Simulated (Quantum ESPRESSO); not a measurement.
## Magnetic state of Mn2N from several starts

Aim: find out which collinear order of Mn2N costs least.

Main program and level: Quantum ESPRESSO 7.5; PBE with U = 4 eV on Mn d (ortho-atomic projectors); plane waves with GBRV 1.5 PBE potentials, no spin-orbit coupling.

## Step 1: Starting point

The structure is trigonal, space group P-3m1 (No. 164). Conventional cell: a = 2.824 Å, b = 2.824 Å, c = 4.402 Å, α = 90.00°, β = 90.00°, γ = 120.00°. Nearest to Mn lie 3 N at 1.98 Å. N has 6 Mn at 1.98 Å nearest. Farther neighbours and most contacts between anions are not listed.

The cell comes from Materials Project 2023-11-01, a database of computed structures, and need not be the stable phase.

## Step 2: Run 1 (ferro ++)

The signs are those of the starting moments on the seeded atoms, the atoms that are given a moment.

The input, pw.in:

```
&CONTROL
  calculation = 'scf'
  prefix = 'pwscf'
  outdir = './tmp'
  pseudo_dir = './pseudo'
  disk_io = 'nowf'
/
&SYSTEM
  ibrav = 0
  celldm(1) = 8
  nat = 3
  ntyp = 2
  ecutwfc = 40
  ecutrho = 280
  nbnd = 30
  occupations = 'smearing'
  smearing = 'fd'
  degauss = 0.00734986
  nspin = 2
  starting_magnetization(1) = 0.3
  starting_magnetization(2) = 0
/
&ELECTRONS
  conv_thr = 6d-09
  electron_maxstep = 150
  mixing_beta = 0.3
/
ATOMIC_SPECIES
Mn     54.9380 mn_pbe_v1.5.uspp.F.UPF
N      14.0070 n_pbe_v1.2.uspp.F.UPF
CELL_PARAMETERS alat
   0.6671375114776    0.0000000000000    0.0000000000000
  -0.3335687557270    0.5777580327548    0.0000000000000
   0.0000000000000    0.0000000000000    1.0397426677939
ATOMIC_POSITIONS crystal
Mn      0.3333333300    0.6666666700    0.2451610000
Mn      0.6666666700    0.3333333300    0.7548390000
N       0.0000000000    0.0000000000    0.5000000000
K_POINTS automatic
8 8 8 0 0 0
HUBBARD {ortho-atomic}
U Mn-3d 4.0000
```

The run is started by

```console
$ OMP_NUM_THREADS=1 mpirun -n 2 pw.x -nk 2 -in pw.in > pw.out
```

The program printed:

```text
Program PWSCF v.7.5 starts

     Message from routine setup:
     using ibrav=0 with symmetry is DISCOURAGED, use correct ibrav instead

     K-points division:     npool     =       2
     Subspace diagonalization in iterative solution of the eigenvalue problem:

     G-vector sticks info
     --------------------
     sticks:   dense  smooth     PW     G-vecs:    dense   smooth      PW
     Sum         559     313     97                16227     6993    1243

     Using Slab Decomposition

     bravais-lattice index     =            0
     lattice parameter (alat)  =       8.0000  a.u.
     unit-cell volume          =     205.1905 (a.u.)^3
     number of atoms/cell      =            3
     number of atomic types    =            2
     number of electrons       =        35.00
     number of Kohn-Sham states=           30
     kinetic-energy cutoff     =      40.0000  Ry
     charge density cutoff     =     280.0000  Ry
     scf convergence threshold =      6.0E-09
     mixing beta               =       0.3000
     number of iterations used =            8  plain     mixing
     Exchange-correlation= SLA  PW   PBE  PBE
                           (   1   4   3   4   0   0   0)
     Hubbard projectors: ortho-atomic
     Hubbard parameters of DFT+U (Dudarev formulation) in eV:
     U(Mn-3d) =  4.0000

     Internal variables: lda_plus_u =T, lda_plus_u_kind = 0

     Internal variables: orbital_resolved =F, hub_pot_fix =F, apply_U = F

     celldm(1)=   8.000000  celldm(2)=   0.000000  celldm(3)=   0.000000
     celldm(4)=   0.000000  celldm(5)=   0.000000  celldm(6)=   0.000000

     crystal axes: (cart. coord. in units of alat)
               a(1) = (   0.667138   0.000000   0.000000 )
               a(2) = (  -0.333569   0.577758   0.000000 )
               a(3) = (   0.000000   0.000000   1.039743 )

     reciprocal axes: (cart. coord. in units 2 pi/alat)
               b(1) = (  1.498941  0.865414 -0.000000 )
               b(2) = (  0.000000  1.730828  0.000000 )
               b(3) = (  0.000000 -0.000000  0.961776 )

     PseudoPot. # 1 for Mn read from file:
     mn_pbe_v1.5.uspp.F.UPF
     Pseudo is Ultrasoft + core correction, Zval = 15.0
     Generated by new atomic code, or converted to UPF format
     Using radial grid of  859 points,  6 beta functions with:
                l(1) =   0
                l(2) =   0
                l(3) =   1
                l(4) =   1
                l(5) =   2
                l(6) =   2
     Q(r) pseudized with  8 coefficients,  rinner =    0.950   0.950   0.950
                                                       0.950   0.950

     PseudoPot. # 2 for N  read from file:
     n_pbe_v1.2.uspp.F.UPF
     Pseudo is Ultrasoft + core correction, Zval =  5.0
     Generated by new atomic code, or converted to UPF format
     Using radial grid of  729 points,  4 beta functions with:
                l(1) =   0
                l(2) =   0
                l(3) =   1
                l(4) =   1
     Q(r) pseudized with  8 coefficients,  rinner =    0.900   0.900   0.900

     atomic species   valence    mass     pseudopotential
     Mn               15.00    54.93800     Mn( 1.00)
     N                 5.00    14.00700     N ( 1.00)

     Starting magnetic structure
     atomic species   magnetization
     Mn              0.300
     N               0.000

     12 Sym. Ops., with inversion, found

   Cartesian axes

     site n.     atom                  positions (alat units)
         1        Mn     tau(   1) = (  -0.0000000   0.3851720   0.2549044  )
         2        Mn     tau(   2) = (   0.3335688   0.1925860   0.7848383  )
         3        N      tau(   3) = (   0.0000000   0.0000000   0.5198713  )

     number of k points=    65  Fermi-Dirac smearing, width (Ry)=  0.0073
                       cart. coord. in units 2pi/alat
        k(    1) = (   0.0000000   0.0000000   0.0000000), wk =   0.0019531
        k(    2) = (   0.0000000   0.0000000   0.1202221), wk =   0.0039062
        k(    3) = (   0.0000000   0.0000000   0.2404441), wk =   0.0039062
        k(    4) = (   0.0000000   0.0000000   0.3606662), wk =   0.0039062
        k(    5) = (   0.0000000   0.0000000  -0.4808882), wk =   0.0019531
        [... 60 further k-points ...]

     Dense  grid:    16227 G-vectors     FFT dimensions: (  30,  30,  45)

     Smooth grid:     6993 G-vectors     FFT dimensions: (  24,  24,  36)

     Check: negative core charge=   -0.000067
     Generating pointlists ...
     new r_m :   0.1928 (alat units)  1.5428 (a.u.) for type    1
     new r_m :   0.1928 (alat units)  1.5428 (a.u.) for type    2

     Initial potential from superposition of free atoms

     starting charge      33.9998, renormalised to      35.0000

     STARTING HUBBARD OCCUPATIONS:

     =================== HUBBARD OCCUPATIONS ===================
     ------------------------ ATOM    1 ------------------------
     Tr[ns(  1)] (up, down, total) =   5.00000  0.00000  5.00000
     Atomic magnetic moment for atom   1 =   5.00000
     [... lines left out ...]
     ------------------------ ATOM    2 ------------------------
     Tr[ns(  2)] (up, down, total) =   5.00000  0.00000  5.00000
     Atomic magnetic moment for atom   2 =   5.00000
     [... lines left out ...]
     Number of occupied Hubbard levels =   10.0000

     Atomic wfc used for Hubbard projectors are orthogonalized

     Starting wfcs are   30 randomized atomic wfcs

     Self-consistent Calculation

     iteration #  1     ecut=    40.00 Ry     beta= 0.30
     Davidson diagonalization with overlap
     ethr =  1.00E-02,  avg # of iterations =  4.1

     =================== HUBBARD OCCUPATIONS ===================
     ------------------------ ATOM    1 ------------------------
     Tr[ns(  1)] (up, down, total) =   4.38853  0.40498  4.79351
     Atomic magnetic moment for atom   1 =   3.98354
     [... lines left out ...]
     ------------------------ ATOM    2 ------------------------
     Tr[ns(  2)] (up, down, total) =   4.38853  0.40498  4.79351
     Atomic magnetic moment for atom   2 =   3.98354
     [... lines left out ...]
     Number of occupied Hubbard levels =    9.5870

     total energy              =    -441.75043707 Ry
     estimated scf accuracy    <       2.08579818 Ry

     total magnetization       =     7.92 Bohr mag/cell
     absolute magnetization    =     7.94 Bohr mag/cell

     iteration #  2     ecut=    40.00 Ry     beta= 0.30
     Davidson diagonalization with overlap
     ethr =  5.96E-03,  avg # of iterations =  1.5

     total energy              =    -442.14174528 Ry
     estimated scf accuracy    <       0.17989599 Ry

     total magnetization       =     7.27 Bohr mag/cell
     absolute magnetization    =     7.69 Bohr mag/cell

     iteration #  3     ecut=    40.00 Ry     beta= 0.30
     Davidson diagonalization with overlap
     ethr =  5.14E-04,  avg # of iterations =  2.2

     total energy              =    -442.17816692 Ry
     estimated scf accuracy    <       0.02689537 Ry

     total magnetization       =     7.56 Bohr mag/cell
     absolute magnetization    =     7.84 Bohr mag/cell

     [... further iterations left out ...]

     iteration # 10     ecut=    40.00 Ry     beta= 0.30
     Davidson diagonalization with overlap
     ethr =  7.24E-09,  avg # of iterations =  2.0

     negative rho (up, down):  0.000E+00 6.425E-04

     total energy              =    -442.19244078 Ry
     estimated scf accuracy    <       0.00000081 Ry

     total magnetization       =     7.16 Bohr mag/cell
     absolute magnetization    =     7.64 Bohr mag/cell

     iteration # 11     ecut=    40.00 Ry     beta= 0.30
     Davidson diagonalization with overlap
     ethr =  2.33E-09,  avg # of iterations =  1.9

     negative rho (up, down):  0.000E+00 6.432E-04

     total energy              =    -442.19244131 Ry
     estimated scf accuracy    <       0.00000012 Ry

     total magnetization       =     7.16 Bohr mag/cell
     absolute magnetization    =     7.63 Bohr mag/cell

     iteration # 12     ecut=    40.00 Ry     beta= 0.30
     Davidson diagonalization with overlap
     ethr =  3.42E-10,  avg # of iterations =  2.0

     negative rho (up, down):  0.000E+00 6.431E-04

     total energy              =    -442.19244144 Ry
     estimated scf accuracy    <       0.00000001 Ry

     total magnetization       =     7.16 Bohr mag/cell
     absolute magnetization    =     7.63 Bohr mag/cell

     iteration # 13     ecut=    40.00 Ry     beta= 0.30
     Davidson diagonalization with overlap
     ethr =  3.70E-11,  avg # of iterations =  2.0

     negative rho (up, down):  0.000E+00 6.427E-04

     Magnetic moment per site  (integrated on atomic sphere of radius R)
     atom   1 (R=0.193)  charge= 12.1061  magn=  3.2655
     atom   2 (R=0.193)  charge= 12.1061  magn=  3.2655
     atom   3 (R=0.193)  charge=  4.4062  magn= -0.1766

     End of self-consistent calculation

     =================== HUBBARD OCCUPATIONS ===================
     ------------------------ ATOM    1 ------------------------
     Tr[ns(  1)] (up, down, total) =   4.61189  0.81120  5.42309
     Atomic magnetic moment for atom   1 =   3.80069
     [... lines left out ...]
     ------------------------ ATOM    2 ------------------------
     Tr[ns(  2)] (up, down, total) =   4.61189  0.81120  5.42309
     Atomic magnetic moment for atom   2 =   3.80069
     [... lines left out ...]
     Number of occupied Hubbard levels =   10.8462

     Number of k-points >= 100: set verbosity='high' to print the bands.

     the Fermi energy is    17.3665 ev

!    total energy              =    -442.19244150 Ry
     estimated scf accuracy    <          1.9E-09 Ry
     smearing contrib. (-TS)   =      -0.00403717 Ry
     internal energy E=F+TS    =    -442.18840433 Ry

     The total energy is F=E-TS. E is the sum of the following terms:
     one-electron contribution =    -184.86295244 Ry
     hartree contribution      =     113.05633347 Ry
     xc contribution           =     -59.07053907 Ry
     ewald contribution        =    -311.60332958 Ry
     Hubbard energy            =       0.29208330 Ry

     total magnetization       =     7.16 Bohr mag/cell
     absolute magnetization    =     7.63 Bohr mag/cell

     convergence has been achieved in  13 iterations

=------------------------------------------------------------------------------=
   JOB DONE.
=------------------------------------------------------------------------------=
```

Wall time 32 s (2 MPI ranks of Arm Neoverse V2, shared host); peak memory 0.23 GiB.

Spin moment in the atom's sphere by atom:

| atom | spin moment in the atom's sphere (μB) |
| --- | --- |
| Mn1 | 3.27 |
| Mn2 | 3.27 |
| N3 | -0.18 |

Numbers from this step:

```
smearing term TS       : 0.05493 eV
magnetization          : 7.161 μB
absolute magnetization : 7.633 μB
final state            : ferromagnetic
```

Spin density in the ac plane at fractional y = 0.000, with atoms of N within 0.2 Å of it.

Ten even steps from '0' (-0.24 e/Å³) to '9' (0.32 e/Å³), each cell a mean:
```
333444444444433
344444555544444
444455666655444
444556777765544
444567899876544
444557899875544
444456788765444
333445666654433
322344555544322
101234455443210
100234444443200
222334455443322
333345566554333
444445677654444
444456899865444
444557899875544
444556888865544
444456677665444
444445555554444
334444444444443
333444444444433
```
Columns run along a (2.8 Å), rows up along c (4.4 Å). Atoms in or near the plane, at fractional coordinates: N at (0.00, 0.50).

Valence density in the ac plane at fractional y = 0.000, with atoms of N within 0.2 Å of it. It is the smooth field of the valence electrons, not physical close to the nuclei.

Values in e/Å³, 21 rows by 15 columns, each cell a mean:
```
0.1 0.1 0.2 0.2 0.2 0.2 0.2 0.3 0.3 0.2 0.2 0.2 0.2 0.2 0.1
0.1 0.1 0.2 0.2 0.2 0.2 0.3 0.3 0.3 0.3 0.2 0.2 0.2 0.2 0.1
0.1 0.2 0.2 0.2 0.2 0.3 0.4 0.4 0.4 0.4 0.3 0.2 0.2 0.2 0.2
0.2 0.2 0.2 0.2 0.3 0.4 0.5 0.6 0.6 0.5 0.4 0.3 0.2 0.2 0.2
0.3 0.2 0.2 0.3 0.3 0.4 0.6 0.8 0.8 0.6 0.4 0.3 0.3 0.2 0.2
0.4 0.4 0.4 0.4 0.4 0.5 0.6 0.8 0.8 0.6 0.5 0.4 0.4 0.4 0.4
0.8 0.8 0.7 0.5 0.4 0.4 0.5 0.6 0.6 0.5 0.4 0.4 0.5 0.7 0.8
1.8 1.6 1.2 0.8 0.6 0.4 0.4 0.4 0.4 0.4 0.4 0.6 0.8 1.2 1.6
3.2 2.9 2.1 1.3 0.8 0.5 0.3 0.3 0.3 0.3 0.5 0.8 1.3 2.1 2.9
3.3 3.5 2.9 1.7 0.9 0.5 0.3 0.3 0.3 0.3 0.5 0.9 1.7 2.9 3.5
2.9 3.5 3.1 1.8 1.0 0.5 0.3 0.3 0.3 0.3 0.5 1.0 1.8 3.1 3.5
3.5 3.4 2.6 1.5 0.8 0.5 0.3 0.3 0.3 0.3 0.5 0.8 1.5 2.6 3.4
2.6 2.3 1.7 1.1 0.7 0.5 0.4 0.3 0.3 0.4 0.5 0.7 1.1 1.7 2.3
1.3 1.2 0.9 0.7 0.5 0.4 0.4 0.5 0.5 0.4 0.4 0.5 0.7 0.9 1.2
0.6 0.6 0.5 0.4 0.4 0.5 0.6 0.7 0.7 0.6 0.5 0.4 0.4 0.5 0.6
0.3 0.3 0.3 0.3 0.3 0.5 0.7 0.8 0.8 0.7 0.5 0.3 0.3 0.3 0.3
0.2 0.2 0.2 0.2 0.3 0.4 0.6 0.8 0.8 0.6 0.4 0.3 0.2 0.2 0.2
0.2 0.2 0.2 0.2 0.3 0.3 0.5 0.5 0.5 0.5 0.3 0.3 0.2 0.2 0.2
0.1 0.1 0.2 0.2 0.2 0.3 0.3 0.4 0.4 0.3 0.3 0.2 0.2 0.2 0.1
0.1 0.1 0.2 0.2 0.2 0.2 0.3 0.3 0.3 0.3 0.2 0.2 0.2 0.2 0.1
0.1 0.1 0.2 0.2 0.2 0.2 0.2 0.3 0.3 0.2 0.2 0.2 0.2 0.2 0.1
```
Columns run along a (2.8 Å), rows up along c (4.4 Å). Atoms in or near the plane, at fractional coordinates: N at (0.00, 0.50).

(Continued in part 2 of 3.)

[Logs and program files are shortened in this print: banners, set-up blocks, solver, clock and traceback lines can be left out without a mark of their own.]

[Logs are printed without paths, hosts, clocks, repeated set-up lines and the standing remarks that a program may print on its own settings, such as how far it seeks lower states.]

[Hosts, paths, dates, database ids (printed as entryN), source tags and the programs' standing remarks are cut or masked in the printed files.]

[Where a cell is said to come from a database of computed structures, the database is the Materials Project.]
